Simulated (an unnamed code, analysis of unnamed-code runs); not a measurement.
# Migration in Ge3N4 (P6_3/m): V_N hop (2.9 Å), charge +3

Wanted: path and barrier of a jump of N in Ge3N4 (P6_3/m) at charge +3. The case: V_N hop (2.9 Å), in a cell of 56 host atoms with 1 N taken out.

Program: the unnamed code. Level of theory: plane-wave PAW DFT, PBEsol; nudged elastic band between two relaxed defect structures at fixed charge in a uniform background. Results are calculated unless marked as measured.

Most raw output is cut from this account.

**1. Set-up**

The cell holds 55 atoms: 24 Ge and 31 N. Cell: a = 8.056 Å, b = 8.056 Å, c = 12.339 Å, α = 90.0°, β = 90.0°, γ = 120.0°. It derives from Ge3N4 (space group P6_3/m). Nearest the centre at fractional (0.332, 0.846, 0.562): Ge34 at 1.13 Å, N40 at 1.45 Å, Ge30 at 2.17 Å, N26 at 2.63 Å, N39 at 2.63 Å, Ge33 at 2.82 Å, Ge19 at 2.82 Å, N23 at 2.84 Å. The cell carries charge +3.

As a file:

```xyz
55
Lattice="8.0563 0.0000 0.0000 -4.0281 6.9770 0.0000 0.0000 0.0000 12.3387" Properties=species:S:1:pos:R:3 pbc="T T T"
Ge    5.7361    1.6549    2.3135
Ge    1.4349    5.7951    0.7712
Ge    0.2731    2.8368    0.7712
Ge    3.7550    4.1402    2.3135
Ge    2.5933    1.1819    2.3135
Ge   -1.7080    5.3221    0.7712
N     4.0281    2.3257    2.3135
N     0.0000    4.6513    0.7712
N     1.4703    6.7973    2.3135
N     2.9048    4.6719    0.7712
N     6.6217    2.1253    0.7712
N    -2.5936    4.8516    2.3135
N     2.5579    0.1797    0.7712
N     1.1233    2.3050    2.3135
Ge    5.7361    1.6549    5.3982
Ge    1.4349    5.7951    3.8559
Ge    0.2731    2.8368    3.8559
Ge    3.7550    4.1402    5.3982
Ge    2.5933    1.1819    5.3982
Ge   -1.7080    5.3221    3.8559
N     4.0281    2.3257    5.3982
N     0.0000    4.6513    3.8559
N     1.4703    6.7973    5.3982
N     2.9048    4.6719    3.8559
N     6.6217    2.1253    3.8559
N    -2.5936    4.8516    5.3982
N     2.5579    0.1797    3.8559
N     1.1233    2.3050    5.3982
Ge    5.7361    1.6549    8.4829
Ge    1.4349    5.7951    6.9405
Ge    0.2731    2.8368    6.9405
Ge    3.7550    4.1402    8.4829
Ge    2.5933    1.1819    8.4829
Ge   -1.7080    5.3221    6.9405
N     4.0281    2.3257    8.4829
N     1.4703    6.7973    8.4829
N     2.9048    4.6719    6.9405
N     6.6217    2.1253    6.9405
N    -2.5936    4.8516    8.4829
N     2.5579    0.1797    6.9405
N     1.1233    2.3050    8.4829
Ge    5.7361    1.6549   11.5676
Ge    1.4349    5.7951   10.0252
Ge    0.2731    2.8368   10.0252
Ge    3.7550    4.1402   11.5676
Ge    2.5933    1.1819   11.5676
Ge   -1.7080    5.3221   10.0252
N     4.0281    2.3257   11.5676
N     0.0000    4.6513   10.0252
N     1.4703    6.7973   11.5676
N     2.9048    4.6719   10.0252
N     6.6217    2.1253   10.0252
N    -2.5936    4.8516   11.5676
N     2.5579    0.1797   10.0252
N     1.1233    2.3050   11.5676
```

The cell's shortest repeat is 8.1 Å.

**2. Relaxation of the start point, charge +3**

A barrier is counted from a minimum, so both ends are relaxed first. Small random displacements break the symmetry of the ideal sites, so that the defect can distort if it gains by it. The charge of +3 is set by the electron count, and a uniform background keeps the cell neutral.

Input file qp3.start/input.yaml:

```yaml
crystal:
  lattice:
    - [8.05628999, -3.0e-08, 0.0]
    - [-4.02814497, 6.97695181, 0.0]
    - [0.0, 0.0, 12.33873077]
  atoms:
    - { symbol: Ge, position: [0.83060314, 0.23719522, 0.1875] }
    - { symbol: Ge, position: [0.59340793, 0.83060314, 0.0625] }
    - { symbol: Ge, position: [0.23719522, 0.40659207, 0.0625] }
    - { symbol: Ge, position: [0.76280478, 0.59340793, 0.1875] }
    - { symbol: Ge, position: [0.40659207, 0.16939686, 0.1875] }
    - { symbol: Ge, position: [0.16939686, 0.76280478, 0.0625] }
    - { symbol: "N", position: [0.66666667, 0.33333333, 0.1875] }
    - { symbol: "N", position: [0.33333333, 0.66666667, 0.0625] }
    - { symbol: "N", position: [0.66962347, 0.97424692, 0.1875] }
    - { symbol: "N", position: [0.69537655, 0.66962347, 0.0625] }
    - { symbol: "N", position: [0.97424692, 0.30462345, 0.0625] }
    - { symbol: "N", position: [0.02575308, 0.69537655, 0.1875] }
    - { symbol: "N", position: [0.33037653, 0.02575308, 0.0625] }
    - { symbol: "N", position: [0.30462345, 0.33037653, 0.1875] }
    - { symbol: Ge, position: [0.83060314, 0.23719522, 0.4375] }
    - { symbol: Ge, position: [0.59340793, 0.83060314, 0.3125] }
    - { symbol: Ge, position: [0.23719522, 0.40659207, 0.3125] }
    - { symbol: Ge, position: [0.76280478, 0.59340793, 0.4375] }
    - { symbol: Ge, position: [0.40659207, 0.16939686, 0.4375] }
    - { symbol: Ge, position: [0.16939686, 0.76280478, 0.3125] }
    - { symbol: "N", position: [0.66666667, 0.33333333, 0.4375] }
    - { symbol: "N", position: [0.33333333, 0.66666667, 0.3125] }
    - { symbol: "N", position: [0.66962347, 0.97424692, 0.4375] }
    - { symbol: "N", position: [0.69537655, 0.66962347, 0.3125] }
    - { symbol: "N", position: [0.97424692, 0.30462345, 0.3125] }
    - { symbol: "N", position: [0.02575308, 0.69537655, 0.4375] }
    - { symbol: "N", position: [0.33037653, 0.02575308, 0.3125] }
    - { symbol: "N", position: [0.30462345, 0.33037653, 0.4375] }
    - { symbol: Ge, position: [0.83060314, 0.23719522, 0.6875] }
    - { symbol: Ge, position: [0.59340793, 0.83060314, 0.5625] }
    - { symbol: Ge, position: [0.23719522, 0.40659207, 0.5625] }
    - { symbol: Ge, position: [0.76280478, 0.59340793, 0.6875] }
    - { symbol: Ge, position: [0.40659207, 0.16939686, 0.6875] }
    - { symbol: Ge, position: [0.16939686, 0.76280478, 0.5625] }
    - { symbol: "N", position: [0.66666667, 0.33333333, 0.6875] }
    - { symbol: "N", position: [0.66962347, 0.97424692, 0.6875] }
    - { symbol: "N", position: [0.69537655, 0.66962347, 0.5625] }
    - { symbol: "N", position: [0.97424692, 0.30462345, 0.5625] }
    - { symbol: "N", position: [0.02575308, 0.69537655, 0.6875] }
    - { symbol: "N", position: [0.33037653, 0.02575308, 0.5625] }
    - { symbol: "N", position: [0.30462345, 0.33037653, 0.6875] }
    - { symbol: Ge, position: [0.83060314, 0.23719522, 0.9375] }
    - { symbol: Ge, position: [0.59340793, 0.83060314, 0.8125] }
    - { symbol: Ge, position: [0.23719522, 0.40659207, 0.8125] }
    - { symbol: Ge, position: [0.76280478, 0.59340793, 0.9375] }
    - { symbol: Ge, position: [0.40659207, 0.16939686, 0.9375] }
    - { symbol: Ge, position: [0.16939686, 0.76280478, 0.8125] }
    - { symbol: "N", position: [0.66666667, 0.33333333, 0.9375] }
    - { symbol: "N", position: [0.33333333, 0.66666667, 0.8125] }
    - { symbol: "N", position: [0.66962347, 0.97424692, 0.9375] }
    - { symbol: "N", position: [0.69537655, 0.66962347, 0.8125] }
    - { symbol: "N", position: [0.97424692, 0.30462345, 0.8125] }
    - { symbol: "N", position: [0.02575308, 0.69537655, 0.9375] }
    - { symbol: "N", position: [0.33037653, 0.02575308, 0.8125] }
    - { symbol: "N", position: [0.30462345, 0.33037653, 0.9375] }
total_charge: 3
basis:
  ecutwfc: 420
  xc_grid: 2
hamiltonian:
  xc: pbesol
kpoints:
  mp_grid: { grid: [1, 1, 1], shift: [0.25, 0.25, 0.25] }
scf:
  occupations: { method: fixed }
  max_iter: 150
output:
  forces: true
relax:
  f_tol: 0.02
  max_steps: 70
  random_displacement: { amplitude: 0.03, seed: 2578 }
```

Launch:

```sh
$ dft run input.yaml --threads 4 --pin off --max-ram 14131MiB --backend cpu --events-out ev --progress --plain --runs-dir out
```

The job ended after 78 s (4 threads of Arm Neoverse V2, shared host; peak memory 1.3 GiB; 4.9 min of CPU time).

The steps of the relaxation:

```
step  energy less that of the first step (eV)  largest force component (eV/Å)
   1                                   0.0000                          1.8226
   2                                  -0.5701                          0.9388
   3                                  -1.1448                          0.8489
   4                                  -1.7774                          0.9118
   5                                  -2.0602                          0.4278
   6                                  -2.1235                          0.2591
   7                                  -2.1262                          0.2058
   8                                  -2.1455                          0.0189
   9                                  -2.1455                          0.0189
```

The atoms that moved most (Å, from the sites as typed, ahead of the random displacement, the mean shift of all atoms taken out):

```
atom      dx      dy      dz  length
Ge31   0.062  -0.574   0.000   0.577
Ge34  -0.514   0.222   0.000   0.560
Ge30   0.437   0.336   0.000   0.551
 N22  -0.001  -0.007   0.277   0.277
 N49  -0.001  -0.007  -0.274   0.274
 N28   0.027  -0.123  -0.024   0.128
Ge29   0.002   0.113   0.059   0.127
Ge15   0.002   0.112  -0.059   0.127
```

Neighbours of N40 at the end:

```
atom  distance (Å)
Ge34         1.786
Ge19         1.874
Ge33         1.875
 N28         2.959
 N41         2.961
 N35         2.985
 N21         2.986
 N26         3.036
 N39         3.037
```

Read from the output:

```
free energy                                                                                       : -113850.7471 eV
r.m.s. move of the farther half of the atoms                                                      : 0.03742 Å
largest move from the ideal geometry of this structure, a common shift of the far atoms taken out : 0.5823 Å
```

The relaxation gained 2.145 eV and ended with a largest force component of 0.019 eV/Å.

**3. Relaxation of the end point, charge +3**

The end point is relaxed in the same cell; its occupations differ from the start's, which matters only where levels are partly filled. Atoms more than 3.2 Å from the middle of the hop start where the first relaxation left them, the nearer ones on or close to their ideal places, with small random displacements. A width of 0.01 eV lets levels that lie close at the Fermi energy share an electron.

A first try with fixed occupations did not converge, so this run has a small smearing.

Input file qp3.end_smeared/input.yaml:

```yaml
crystal:
  lattice:
    - [8.05628999, -3.0e-08, 0.0]
    - [-4.02814497, 6.97695181, 0.0]
    - [0.0, 0.0, 12.33873077]
  atoms:
    - { symbol: Ge, position: [0.83097152, 0.23755612, 0.18611434] }
    - { symbol: Ge, position: [0.59395591, 0.82964145, 0.0625043] }
    - { symbol: Ge, position: [0.23654133, 0.40490387, 0.06253075] }
    - { symbol: Ge, position: [0.76291159, 0.592434, 0.18614444] }
    - { symbol: Ge, position: [0.40795565, 0.1693084, 0.18614528] }
    - { symbol: Ge, position: [0.16907683, 0.7622336, 0.06252875] }
    - { symbol: "N", position: [0.66745672, 0.33338317, 0.19107646] }
    - { symbol: "N", position: [0.33299982, 0.6653025, 0.06253102] }
    - { symbol: "N", position: [0.66763598, 0.97337396, 0.18784311] }
    - { symbol: "N", position: [0.69603596, 0.66941971, 0.06252017] }
    - { symbol: "N", position: [0.97486421, 0.3043032, 0.06252727] }
    - { symbol: "N", position: [0.02555524, 0.6935755, 0.18801196] }
    - { symbol: "N", position: [0.33209371, 0.02550257, 0.06252168] }
    - { symbol: "N", position: [0.30569522, 0.33030904, 0.18802413] }
    - { symbol: Ge, position: [0.83892935, 0.25261038, 0.43274451] }
    - { symbol: Ge, position: [0.59130391, 0.83068391, 0.31117314] }
    - { symbol: Ge, position: [0.23977969, 0.40715247, 0.31133892] }
    - { symbol: Ge, position: [0.74772218, 0.58630903, 0.4329434] }
    - { symbol: Ge, position: [0.40659207, 0.16939686, 0.4375] }
    - { symbol: Ge, position: [0.16802391, 0.75850489, 0.31141206] }
    - { symbol: "N", position: [0.66729533, 0.33379614, 0.44241542] }
    - { symbol: "N", position: [0.33280861, 0.66493551, 0.33491742] }
    - { symbol: "N", position: [0.66962347, 0.97424692, 0.4375] }
    - { symbol: "N", position: [0.683966, 0.66293461, 0.31059066] }
    - { symbol: "N", position: [0.98012295, 0.31646674, 0.31073549] }
    - { symbol: "N", position: [0.02575308, 0.69537655, 0.4375] }
    - { symbol: "N", position: [0.33822609, 0.02001725, 0.31054339] }
    - { symbol: "N", position: [0.29919311, 0.31209465, 0.43552631] }
    - { symbol: Ge, position: [0.83904653, 0.2527538, 0.69224996] }
    - { symbol: Ge, position: [0.59340793, 0.83060314, 0.5625] }
    - { symbol: Ge, position: [0.20384361, 0.32365394, 0.56252443] }
    - { symbol: Ge, position: [0.74766312, 0.5862744, 0.69205752] }
    - { symbol: Ge, position: [0.40659207, 0.16939686, 0.6875] }
    - { symbol: Ge, position: [0.16939686, 0.76280478, 0.5625] }
    - { symbol: "N", position: [0.66733381, 0.33380579, 0.68250695] }
    - { symbol: "N", position: [0.66962347, 0.97424692, 0.6875] }
    - { symbol: "N", position: [0.68566344, 0.66472729, 0.56249447] }
    - { symbol: "N", position: [0.97808823, 0.31286479, 0.56249201] }
    - { symbol: "N", position: [0.02575308, 0.69537655, 0.6875] }
    - { symbol: "N", position: [0.333333, -0.333333, 0.5625] }
    - { symbol: "N", position: [0.29993536, 0.31293229, 0.689411] }
    - { symbol: Ge, position: [0.83107901, 0.23770171, 0.93890561] }
    - { symbol: Ge, position: [0.59137576, 0.83083319, 0.8138178] }
    - { symbol: Ge, position: [0.2399323, 0.40726081, 0.81371287] }
    - { symbol: Ge, position: [0.76282393, 0.59245153, 0.93889448] }
    - { symbol: Ge, position: [0.4079745, 0.16925729, 0.93891689] }
    - { symbol: Ge, position: [0.16792519, 0.75843634, 0.81360711] }
    - { symbol: "N", position: [0.66745112, 0.33341572, 0.9334704] }
    - { symbol: "N", position: [0.33282641, 0.66501348, 0.79030079] }
    - { symbol: "N", position: [0.66742871, 0.97348984, 0.93720352] }
    - { symbol: "N", position: [0.68431668, 0.66335059, 0.81440964] }
    - { symbol: "N", position: [0.98025531, 0.31642793, 0.81426065] }
    - { symbol: "N", position: [0.02550211, 0.69336654, 0.93701243] }
    - { symbol: "N", position: [0.33794254, 0.01999101, 0.81445007] }
    - { symbol: "N", position: [0.30592204, 0.33048844, 0.93702479] }
total_charge: 3
basis:
  ecutwfc: 420
  xc_grid: 2
hamiltonian:
  xc: pbesol
kpoints:
  mp_grid: { grid: [1, 1, 1], shift: [0.25, 0.25, 0.25] }
scf:
  occupations: { method: fermi_dirac, width: 0.01 }
  max_iter: 150
output:
  forces: true
relax:
  f_tol: 0.02
  max_steps: 70
  random_displacement: { amplitude: 0.01, seed: 2578 }
```

It took 4.1 min on 4 threads; peak memory 1.4 GiB; 16 min of CPU time.

Step by step (22 of 23):

```
step  energy less that of the first step (eV)  largest force component (eV/Å)
   1                                   0.0000                          2.6379
   2                                  -1.4383                          2.3803
   3                                  -2.2223                          1.3039
   4                                  -2.5874                          0.9278
   5                                  -2.8491                          0.8873
   6                                  -3.0762                          0.5345
   7                                  -3.0938                          1.3829
   8                                  -2.7895                          1.6578
   9                                  -3.1700                          0.5101
  10                                  -3.1701                          0.2853
  11                                  -3.1912                          0.0312
  13                                  -3.1923                          0.0339
  14                                  -3.1945                          0.0713
  15                                  -3.2133                          0.3354
  16                                  -3.1606                          0.8951
  17                                  -3.3300                          0.6022
  18                                  -3.4155                          0.5308
  19                                  -3.2554                          1.0112
  20                                  -3.4842                          0.1446
  21                                  -3.4901                          0.1742
  22                                  -3.4934                          0.0425
  23                                  -3.4938                          0.0111
```

Relaxation steps 8, 16, 19 were tried and not accepted.

The atoms that moved most (Å, from the sites as typed, ahead of the random displacement):

```
atom      dx      dy      dz  length
Ge34  -0.008  -0.878   0.000   0.878
Ge31   0.177   0.561   0.000   0.588
Ge19   0.115   0.171  -0.348   0.405
Ge33   0.113   0.170   0.346   0.402
 N38   0.002   0.227   0.001   0.227
 N22   0.004  -0.025  -0.197   0.198
 N49   0.004  -0.025   0.194   0.195
Ge18   0.057   0.147   0.053   0.167
```

Neighbours of N40 at the end:

```
atom  distance (Å)
Ge34         1.791
Ge31         1.825
Ge30         1.827
 N38         2.648
 N37         2.745
 N22         3.005
 N49         3.006
 N23         3.023
 N36         3.025
```

Among the atoms that came to bonding distance: Ge31–N40 1.83 Å (from 2.42); Ge34–N38 2.05 Å (from 3.15).

This step gave:

```
free energy                                                                                       : -113849.9593 eV
r.m.s. move of the farther half of the atoms                                                      : 0.04005 Å
largest move from the ideal geometry of this structure, a common shift of the far atoms taken out : 0.8684 Å
```

The relaxation gained 3.494 eV and ended with a largest force component of 0.011 eV/Å. The end lies 0.788 eV above the start.

[end of part 1 of 2]

[Logs are printed without paths, hosts, clocks, repeated set-up lines and the standing remarks that a program may print on its own settings, such as how far it seeks lower states.]

[Hosts, paths, dates, database ids (printed as entryN), source tags and the programs' standing remarks are cut or masked in the printed files.]
